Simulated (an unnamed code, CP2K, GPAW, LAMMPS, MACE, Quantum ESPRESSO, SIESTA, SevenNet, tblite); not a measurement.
**Liquid 68TiO2-32SiO2 (mol %) at 3000 K (93 atoms) in GPAW**

Aim: run liquid 68TiO2-32SiO2 (mol %) at 3000 K (93 atoms) in GPAW and see how near its forces come to a plane-wave reference.

Main program and level: GPAW 26.7.0; the method is named at each step.

**1. The structure**

The cell holds 93 atoms: 21 Ti, 10 Si and 62 O. Its edges and angles: a = 11.642 Å, b = 11.642 Å, c = 11.642 Å, α = 90.0°, β = 90.0°, γ = 90.0°. 93 atoms (21 Ti, 10 Si, 62 O) placed at random at 3.07 g/cm³, melted at 4000 K for 10 ps at fixed volume with the Morse and Coulomb pair potential with partial charges (Pedone, Malavasi, Menziani, Cormack and Segre, J. Phys. Chem. B 110, 11780 (2006)). Snapshot at the end of a hold of 10 ps at 3000 K and zero pressure.

The yardstick, on the same geometry:

```
method                                           : Kohn-Sham DFT, PBE, SSSP efficiency 1.3.0 pseudopotentials, plane waves (Quantum ESPRESSO 7.5); sssp-pbe-1.3.0-efficiency, cutoffs 60/480 Ry, Γ point
r.m.s. force component                           : 2.888 eV/Å
longest force                                    : 11.95 eV/Å
pressure                                         : 5.219 GPa
gap (highest filled to lowest empty level) : 0.6998 eV
time                                             : 11 min on 4 MPI ranks of Arm Neoverse V2, shared host
CPU time                                         : 44 min
```

**2. PBE, LCAO dzp, h 0.18 Å**

Method: Kohn-Sham DFT, PBE, PAW, atomic orbitals (dzp).

File run.py:

```python
import numpy as np
from ase.io import read
from gpaw import GPAW, FermiDirac

atoms = read("structure.xyz")
atoms.calc = GPAW(
    mode="lcao",
    basis="dzp",
    h=0.18,
    xc="PBE",
    kpts={"size": (1, 1, 1), "gamma": True},
    occupations=FermiDirac(0.05),
    maxiter=200,
    symmetry={"point_group": False},
    txt="gpaw.txt",
)
energy = atoms.get_potential_energy(force_consistent=True)
forces = atoms.get_forces()
print(f"energy {energy:.6f} eV")
print("forces (eV/A)")
for i, (a, f) in enumerate(zip(atoms, forces)):
    print(f"{i:4d} {a.symbol:2s} {f[0]:10.5f} {f[1]:10.5f} {f[2]:10.5f}")
print(f"Fermi level {atoms.calc.get_fermi_level():.4f} eV")
for k in range(len(atoms.calc.get_ibz_k_points())):
    for s in range(atoms.calc.get_number_of_spins()):
        e = atoms.calc.get_eigenvalues(kpt=k, spin=s)
        n = np.searchsorted(e, atoms.calc.get_fermi_level())
        print(f"k {k} spin {s} levels about the Fermi level:", np.round(e[max(n - 6, 0):n], 4).tolist(), "|", np.round(e[n:n + 6], 4).tolist())
```

File structure.xyz:

```xyz
93
Lattice="11.64156 0.00000 0.00000 0.00000 11.64156 0.00000 0.00000 0.00000 11.64156" Properties=species:S:1:pos:R:3 pbc="T T T"
Ti 6.75408 11.59336 5.09283
Ti 4.48805 9.40417 6.44931
Ti 6.53965 0.99617 1.89874
Ti 1.21538 0.91549 3.06522
Ti 10.63503 7.72487 7.96818
Ti 6.10390 4.50039 1.24576
Ti 9.20824 3.83403 1.52679
Ti 10.81734 0.99954 0.13958
Ti 7.08342 3.73624 8.76190
Ti 3.99131 8.28565 2.91924
Ti 1.36451 4.00120 10.42246
Ti 9.74515 4.83241 10.26285
Ti 2.07697 9.59753 4.63707
Ti 11.44540 11.22421 8.56667
Ti 6.76933 7.65456 0.52620
Ti 0.47521 6.80181 2.17511
Ti 10.39277 8.90184 3.68549
Ti 8.23745 8.02790 5.75198
Ti 9.85388 0.70536 5.59959
Ti 3.89911 9.13257 11.43469
Ti 3.82251 2.19408 1.00374
Si 9.10777 9.98671 1.29023
Si 0.20349 5.58387 6.02684
Si 11.60163 3.93392 3.36534
Si 4.89446 6.11520 7.09006
Si 6.90368 5.29854 4.45290
Si 9.02128 4.05417 6.14779
Si 3.23682 11.15727 8.69531
Si 2.54554 4.14754 7.55037
Si 1.04332 7.72476 10.58718
Si 4.95139 1.76649 7.45886
O 11.27101 3.70562 10.11209
O 0.62480 8.65794 4.29108
O 1.11235 4.52938 7.07574
O 2.15800 3.81587 9.00021
O 5.83452 2.48699 8.53315
O 1.86218 5.72078 11.05552
O 3.80155 0.85728 8.22243
O 0.39640 4.79167 2.16917
O 2.42633 2.61923 11.23096
O 2.07173 10.88439 3.41435
O 10.82397 0.41432 7.15711
O 3.84451 9.46762 1.57173
O 5.71694 0.83819 6.32276
O 10.38392 7.21032 3.15626
O 7.79670 4.49760 10.02047
O 8.33280 11.57602 5.75733
O 5.27514 1.30455 0.71561
O 10.31594 9.81628 2.17127
O 6.41846 0.30885 3.61505
O 9.79730 5.18177 0.44622
O 4.69353 3.74509 1.22818
O 2.47360 8.19810 10.87566
O 2.35229 7.54361 2.57616
O 8.39042 3.82856 7.51684
O 9.13839 7.70345 7.16759
[... 33 atom lines left out ...]
O 6.34442 9.78264 5.75279
O 10.09149 5.88760 8.91173
O 7.30962 3.04625 1.33925
O 6.67737 4.90645 2.72133
```

Launch:

```console
OMP_NUM_THREADS=1 python run.py > output.txt
```

Log:

```text
energy -692.317946 eV
forces (eV/A)
   0 Ti   -0.96474   -4.44018   11.70033
   1 Ti    0.80523    0.66510   -2.18860
   2 Ti    4.38801   -1.80018   -1.93514
   3 Ti   -0.14788    0.09486    0.73341
   4 Ti    2.54942    1.25827    4.76470
   5 Ti    4.37173   -0.01855   -4.19404
   6 Ti   -0.41749   -0.66881   -0.83035
   7 Ti   -4.84240   -2.06782   -2.83480
   8 Ti   -2.42450    2.04649   -5.37812
   9 Ti    1.91401   -1.27347   -3.87804
  10 Ti    0.74219    2.06555    7.82148
  11 Ti    1.08683   -1.12408   -1.32256
  12 Ti   -0.28295   -2.18127   -5.86064
  13 Ti    0.64059   -2.12317   -0.92788
  14 Ti   -2.19553   -1.42355    3.46799
  15 Ti    0.99107   -0.33240    0.39389
  16 Ti    5.49918   -0.72613    0.81117
  17 Ti   -1.44929    9.83185    2.99716
  18 Ti    5.07302    3.75362   -0.20497
  19 Ti   -5.48425    1.83839    1.64520
  20 Ti   -6.87157    2.46777   -4.56386
  21 Si   -7.59464    1.04432   -3.34012
  22 Si    0.61141   -1.63732    0.59828
  23 Si    4.90366   -1.38402    6.21075
[...]
85 O    -0.03055    0.21764    0.45485
  86 O     1.15599    2.78075   -2.45759
  87 O    -1.55703    1.61085   -2.14885
  88 O    -2.03179    2.86512    1.08350
  89 O    -1.34713   -0.94730    0.72954
  90 O    -0.03587    1.73850    0.38509
  91 O     1.45788   -2.43442    0.26645
  92 O     2.72476    3.58474   11.17507
Fermi level 1.8801 eV
k 0 spin 0 levels about the Fermi level: [0.6675, 0.6906, 0.7858, 1.1176, 1.2334, 1.5426] | [2.2178, 2.4554, 2.6029, 2.6395, 2.721, 2.8499]
```

gpaw.txt:

```text
Input parameters:
  mode=LCAO(),
  basis={'default': 'dzp'},
  h=0.18,
  kpts=MonkhorstPack(size=(1, 1, 1), gamma=True),
  maxiter=200,
  occupations=Occupations(name='fermi-dirac', width=0.05, fixmagmom=False),
  symmetry=Symmetry(point_group=False),
  xc=XC(name='PBE')
Unit cell  # Å
| periodic |         x |         y |         z |   lengths |    angles |
|----------|-----------|-----------|-----------|-----------|-----------|
|      yes | 11.641560 |  0.000000 |  0.000000 | 11.641560 | 90.000000 |
|      yes |  0.000000 | 11.641560 |  0.000000 | 11.641560 | 90.000000 |
|      yes |  0.000000 |  0.000000 | 11.641560 | 11.641560 | 90.000000 |
Number of symmetries: 1
Symmetry operations  # r_c * U_cc + t_c -> r_c
|   | kind |            matrix            |
|---|------|------------------------------|
| 0 |  E   |  1, 0, 0,  0, 1, 0,  0, 0, 1 |
BZ-sampling:
  Number of BZ points: 1
  Number of IBZ points: 1
  Monkhorst-Pack size: [1, 1, 1]
  Monkhorst-Pack shift: [0, 0, 0]
[... lines left out ...]
  Fermi-Dirac:
[... lines left out ...]
xc functional:
  name: PBE with 2 nearest neighbor stencil
interpolation: tri-quintic # 5. degree polynomial
convergence criteria:
- Maximum [total energy] change in last 3 cyles: 0.0005 eV / valence electron
- Maximum integral of absolute [dens]ity change: 0.0001 electrons / valence electron
- Maximum integral of absolute [eigenst]ate change: 4e-08 eV^2 / valence electron
maximum number of iterations: 200
SCF iterations
|iter     |      energy | eigst |  dens |
|---------|-------------|-------|-------|
|iter:   1| -792.729013 |      c|       |
|iter:   2| -759.709602 |      c| -0.80 |
|iter:   3| -705.090736 |      c| -0.87 |
|iter:   4| -747.931668 |      c| -1.22 |
[...]
|iter:   9| -692.628496 |      c| -1.95 |
|iter:  10| -692.413167 |      c| -2.24 |
|iter:  11| -692.331475c|      c| -2.53 |
|iter:  12| -692.324011c|      c| -2.82 |
|iter:  13| -692.317876c|      c| -3.01 |
|iter:  14| -692.318255c|      c| -3.39 |
|iter:  15| -692.317174c|      c| -3.51 |
|iter:  16| -692.317155c|      c| -3.95 |
|iter:  17| -692.317033c|      c| -4.18c|
Converged in 17 steps
Energy contributions relative to reference atoms: (reference = -693100.585088)
Energy contributions:
  Kinetic:        1006.280494
  Coulomb:       -1022.875540
  Zero:             16.844676
  External:          0.000000
  Xc:             -692.565750
  Entropy:          -0.001827
  Spinorbit:         0.000000
  ----------------------------
  Free energy:    -692.317946
  Extrapolated:   -692.317033
dipole moment: (-39.845308, 16.122480, -39.842132)  # |e|*Ang
Fermi level: 1.880
Eigenvalues  # (at kpt = [0.000, 0.000, 0.000])
| band index |      eig [eV] | occ [0-2] |
|------------|---------------|-----------|
|          0 |       -57.126 |     2.000 |
|        ... |               |           |
|        324 |         0.606 |     2.000 |
|        325 |         0.636 |     2.000 |
[...]
|        339 |         2.989 |     0.000 |
|        ... |               |           |
|        402 |         5.743 |     0.000 |
Gap: 0.675 eV
Transition (v -> c):
  (s=0, k=0, n=331, [0.00, 0.00, 0.00]) -> (s=0, k=0, n=332, [0.00, 0.00, 0.00])
No difference between direct/indirect transitions
```

Hardware: 1 thread of Arm Neoverse V2, shared host.

Banners, paths, timers and routine set-up lines are dropped from the logs unmarked, and long logs keep their key lines alone; longer cuts are marked.

Against the reference:

```
r.m.s. force component                           : 3.108 eV/Å
r.m.s. difference of force components            : 347.2 meV/Å
longest difference of force vectors              : 1200 meV/Å
force difference over r.m.s. force               : 12.02 %
slope of forces against the reference's          : 1.072
correlation of force components                  : 0.996
gap (highest filled to lowest empty level) : 0.6752 eV
gap difference                                   : -0.0246 eV
```

Length of the force difference by element (eV/Å):

```tsv
element	atoms	mean	most
O	62	0.56	1.2
Si	10	0.67	1.1
Ti	21	0.47	0.90
```

Levels nearest the highest filled one (eV from it): -0.88, -0.85, -0.76, -0.42, -0.31, 0.00, 0.68, 0.91, 1.06, 1.10, 1.18, 1.31.

The surroundings of Ti1, which bears the longest force, nearest first, numbered as they follow in the input and with coordinates relative to it.

```tsv
atom	x	y	z	distance (Å)	bonds	Fx	Fy	Fz (eV/Å)
Ti1	0.00	0.00	0.00	0.00	4	-0.96	-4.44	11.70
O50	-0.34	0.36	-1.48	1.56	2	-3.01	3.53	-10.15
O47	1.58	-0.02	0.66	1.71	2	-0.55	-1.75	0.73
O44	-1.04	0.89	1.23	1.84	2	-0.77	1.07	0.33
O90	-0.41	-1.81	0.66	1.97	3	-1.35	-0.95	0.73
Ti19	3.10	0.75	0.51	3.23	4	5.07	3.75	-0.20
O67	2.18	-2.45	-0.52	3.32	2	-1.60	1.10	0.71
Ti3	-0.21	1.04	-3.19	3.37	4	4.39	-1.80	-1.94
Ti2	-2.27	-2.19	1.36	3.43	5	0.81	0.67	-2.19
Si31	-1.80	1.81	2.37	3.48	4	-4.09	1.03	-1.88
```

Atoms are counted from 1 here, from 0 in the log.

Forces lie 12 % from the reference's.

**3. PBE, plane waves 550 eV**

Method: Kohn-Sham DFT, PBE, PAW, plane waves.

run.py, as its differences from that of step 2:

```diff
@@ -2,3 +2,4 @@
 from ase.io import read
-from gpaw import GPAW, FermiDirac
+from gpaw import GPAW, FermiDirac, PW
+from ase.parallel import parprint as print
 
@@ -6,5 +7,3 @@
 atoms.calc = GPAW(
-    mode="lcao",
-    basis="dzp",
-    h=0.18,
+    mode=PW(550),
     xc="PBE",
@@ -14,2 +13,3 @@
     symmetry={"point_group": False},
+    nbands=391,
     txt="gpaw.txt",
@@ -22,2 +22,6 @@
     print(f"{i:4d} {a.symbol:2s} {f[0]:10.5f} {f[1]:10.5f} {f[2]:10.5f}")
+stress = -atoms.get_stress(voigt=False) * 160.21766
+print("stress (GPa, compression positive)")
+for row in stress:
+    print(" ".join(f"{x:10.4f}" for x in row))
 print(f"Fermi level {atoms.calc.get_fermi_level():.4f} eV")
```

structure.xyz is that of step 2.

Launch:

```console
OMP_NUM_THREADS=1 mpirun -np 2 gpaw python run.py > output.txt
```

Log:

```text
energy -729.534968 eV
forces (eV/A)
   0 Ti   -0.90381   -4.25638   11.23176
   1 Ti    0.76311    0.41830   -2.23578
   2 Ti    4.09647   -1.85630   -1.99246
   3 Ti   -0.07697    0.18624    0.75766
   4 Ti    2.55864    1.24424    4.37738
   5 Ti    4.32504   -0.03145   -3.76868
   6 Ti   -0.19939   -0.83518   -1.09280
   7 Ti   -4.49791   -2.04092   -2.58630
   8 Ti   -2.19984    2.29273   -5.09735
   9 Ti    1.69152   -0.95028   -3.93912
  10 Ti    0.90646    1.87707    7.22120
  11 Ti    1.14753   -0.99953   -1.37332
[...]
88 O    -1.64083    2.74814    1.06499
  89 O    -1.50089   -0.85594    0.67293
  90 O    -0.04597    1.62568    0.64504
  91 O     1.46282   -2.32601    0.26274
  92 O     2.47941    3.51374   10.94336
stress (GPa, compression positive)
    0.0546     2.8111     1.3464
    2.8111    -5.0068     0.0911
    1.3464     0.0911     3.5773
Fermi level 1.8541 eV
k 0 spin 0 levels about the Fermi level: [0.6254, 0.6652, 0.7375, 1.063, 1.2, 1.5008] | [2.2078, 2.4442, 2.6125, 2.6704, 2.7484, 2.8854]
```

gpaw.txt:

```text
Input parameters:
  mode=PW(ecut=550.0),
  kpts=MonkhorstPack(size=(1, 1, 1), gamma=True),
  maxiter=200,
  nbands=391,
  occupations=Occupations(name='fermi-dirac', width=0.05, fixmagmom=False),
  symmetry=Symmetry(point_group=False),
  xc=XC(name='PBE')
[... lines left out ...]
  Converge bands: occupied
[... lines left out ...]
  Fermi-Dirac:
[... lines left out ...]
convergence criteria:
- Maximum [total energy] change in last 3 cyles: 0.0005 eV / valence electron
[... lines left out ...]
Converged in 21 steps
[... lines left out ...]
  Free energy:    -729.534968
[... lines left out ...]
Fermi level: 1.854
[... lines left out ...]
|------------|---------------|-----------|
|          0 |       -57.143 |     2.000 |
|        ... |               |           |
|        324 |         0.575 |     2.000 |
|        325 |         0.599 |     2.000 |
[...]
|        ... |               |           |
[...]
Gap: 0.707 eV
Transition (v -> c):
  (s=0, k=0, n=331, [0.00, 0.00, 0.00]) -> (s=0, k=0, n=332, [0.00, 0.00, 0.00])
No difference between direct/indirect transitions
Stress tensor  # eV/Ang^3
|         x |         y |         z |
|-----------|-----------|-----------|
[...]
| -0.017545 |  0.031250 | -0.000569 |
| -0.008404 | -0.000569 | -0.022328 |
```

Hardware: 2 MPI ranks.

Compared with the plane-wave run:

```
r.m.s. force component                           : 2.973 eV/Å
r.m.s. difference of force components            : 137.2 meV/Å
longest difference of force vectors              : 588.1 meV/Å
force difference over r.m.s. force               : 4.749 %
slope of forces against the reference's          : 1.028
correlation of force components                  : 0.9993
gap (highest filled to lowest empty level) : 0.707 eV
gap difference                                   : 0.0072 eV
pressure                                         : -0.4583 GPa
pressure difference                              : -5.677 GPa
```

This run lies far from the reference in pressure at the same functional.

Against the first run (12 %), the force difference from the reference is 4.7 %.

The forces add up to 0.57 eV/Å instead of zero, usually a sign of too coarse a grid.

**4. PBE, LCAO szp(dzp), h 0.18 Å**

Method: Kohn-Sham DFT, PBE, PAW, atomic orbitals (szp(dzp)).

run.py, as its differences from that of step 3:

```diff
@@ -2,4 +2,3 @@
 from ase.io import read
-from gpaw import GPAW, FermiDirac, PW
-from ase.parallel import parprint as print
+from gpaw import GPAW, FermiDirac
 
@@ -7,3 +6,5 @@
 atoms.calc = GPAW(
-    mode=PW(550),
+    mode="lcao",
+    basis="szp(dzp)",
+    h=0.18,
     xc="PBE",
@@ -13,3 +14,2 @@
     symmetry={"point_group": False},
-    nbands=391,
     txt="gpaw.txt",
@@ -22,6 +22,2 @@
     print(f"{i:4d} {a.symbol:2s} {f[0]:10.5f} {f[1]:10.5f} {f[2]:10.5f}")
-stress = -atoms.get_stress(voigt=False) * 160.21766
-print("stress (GPa, compression positive)")
-for row in stress:
-    print(" ".join(f"{x:10.4f}" for x in row))
 print(f"Fermi level {atoms.calc.get_fermi_level():.4f} eV")
```

structure.xyz is that of step 3.

Launch:

```console
OMP_NUM_THREADS=1 python run.py > output.txt
```

Log:

```text
energy -670.796550 eV
forces (eV/A)
   0 Ti   -1.04740   -4.68882   12.68534
   1 Ti    0.83756    0.64194   -2.57291
   2 Ti    4.78768   -1.72673   -1.96925
   3 Ti   -0.10563    0.03975    0.81440
   4 Ti    2.74686    1.53516    5.33689
   5 Ti    4.90122   -0.06143   -4.60077
   6 Ti   -0.74133   -0.63676   -0.85538
   7 Ti   -5.38972   -2.19976   -3.16177
   8 Ti   -2.81567    2.08404   -5.70818
   9 Ti    2.00049   -1.50081   -3.84787
  10 Ti    0.50549    2.18827    8.68847
  11 Ti    1.03615   -1.21599   -1.35059
  12 Ti   -0.09619   -2.52689   -6.44049
  13 Ti    0.65912   -2.36002   -0.93763
  14 Ti   -2.19872   -1.57246    3.74114
  15 Ti    1.03398   -0.34712    0.62471
  16 Ti    5.95403   -1.08306    1.11205
  17 Ti   -1.39373   10.78342    3.23490
  18 Ti    5.39749    4.13528   -0.40062
  19 Ti   -5.76561    2.08073    1.71475
  20 Ti   -7.27544    2.56536   -5.02281
  21 Si   -7.50495    1.26833   -3.45061
  22 Si    0.50364   -1.65652    0.34254
  23 Si    4.91087   -1.40614    6.03867
[...]
85 O     0.03628    0.41513    0.46855
  86 O     1.20244    2.77751   -2.54651
  87 O    -1.57583    1.67741   -2.04240
  88 O    -2.18208    3.00592    1.10548
  89 O    -1.28845   -0.92990    0.71243
  90 O     0.01558    1.90577    0.23749
  91 O     1.47527   -2.41764    0.27020
  92 O     2.87986    3.74007   11.56757
Fermi level 2.0010 eV
k 0 spin 0 levels about the Fermi level: [0.7748, 0.8257, 0.9328, 1.2898, 1.4097, 1.6945] | [2.3077, 2.5657, 2.6337, 2.6901, 2.7085, 2.8811]
```

gpaw.txt:

```text
Input parameters:
  mode=LCAO(),
  basis={'default': 'szp(dzp)'},
  h=0.18,
  kpts=MonkhorstPack(size=(1, 1, 1), gamma=True),
  maxiter=200,
  occupations=Occupations(name='fermi-dirac', width=0.05, fixmagmom=False),
  symmetry=Symmetry(point_group=False),
  xc=XC(name='PBE')
Unit cell  # Å
| periodic |         x |         y |         z |   lengths |    angles |
[... lines left out ...]
  Fermi-Dirac:
[... lines left out ...]
convergence criteria:
- Maximum [total energy] change in last 3 cyles: 0.0005 eV / valence electron
[... lines left out ...]
Converged in 17 steps
[... lines left out ...]
  Free energy:    -670.796550
  Extrapolated:   -670.794989
dipole moment: (-39.888025, 16.857152, -39.727809)  # |e|*Ang
Fermi level: 2.001
Eigenvalues  # (at kpt = [0.000, 0.000, 0.000])
| band index |      eig [eV] | occ [0-2] |
|------------|---------------|-----------|
|          0 |       -57.116 |     2.000 |
|        ... |               |           |
|        324 |         0.749 |     2.000 |
|        325 |         0.766 |     2.000 |
[...]
|        339 |         3.007 |     0.000 |
|        ... |               |           |
|        402 |         5.823 |     0.000 |
Gap: 0.613 eV
Transition (v -> c):
  (s=0, k=0, n=331, [0.00, 0.00, 0.00]) -> (s=0, k=0, n=332, [0.00, 0.00, 0.00])
No difference between direct/indirect transitions
```

Against the reference:

```yaml
r_m_s_force_component: 3.237 eV/Å
r_m_s_difference_of_force_components: 484.3 meV/Å
longest_difference_of_force_vectors: 1865 meV/Å
force_difference_over_r_m_s_force: 16.77 %
slope_of_forces_against_the_reference_s: 1.114
correlation_of_force_components: 0.994
spacing_of_highest_filled_and_lowest_empty_level: 0.6132 eV
gap_difference: -0.0866 eV
```

This is a coarse setting, run to see what it loses.

Against the first run (12 %), the force difference from the reference is 17 %, with 984 basis functions against 1545: the smaller basis costs accuracy.

[end of part 1 of 2]

[Also dropped from logs without a mark: logging warnings of Python, and SIESTA's first energy breakdown and zero terms.]

[Logs are printed without paths, hosts, clocks, repeated set-up lines and the standing remarks that a program may print on its own settings, such as how far it seeks lower states.]

[Hosts, paths, dates, database ids (printed as entryN), source tags and the programs' standing remarks are cut or masked in the printed files.]
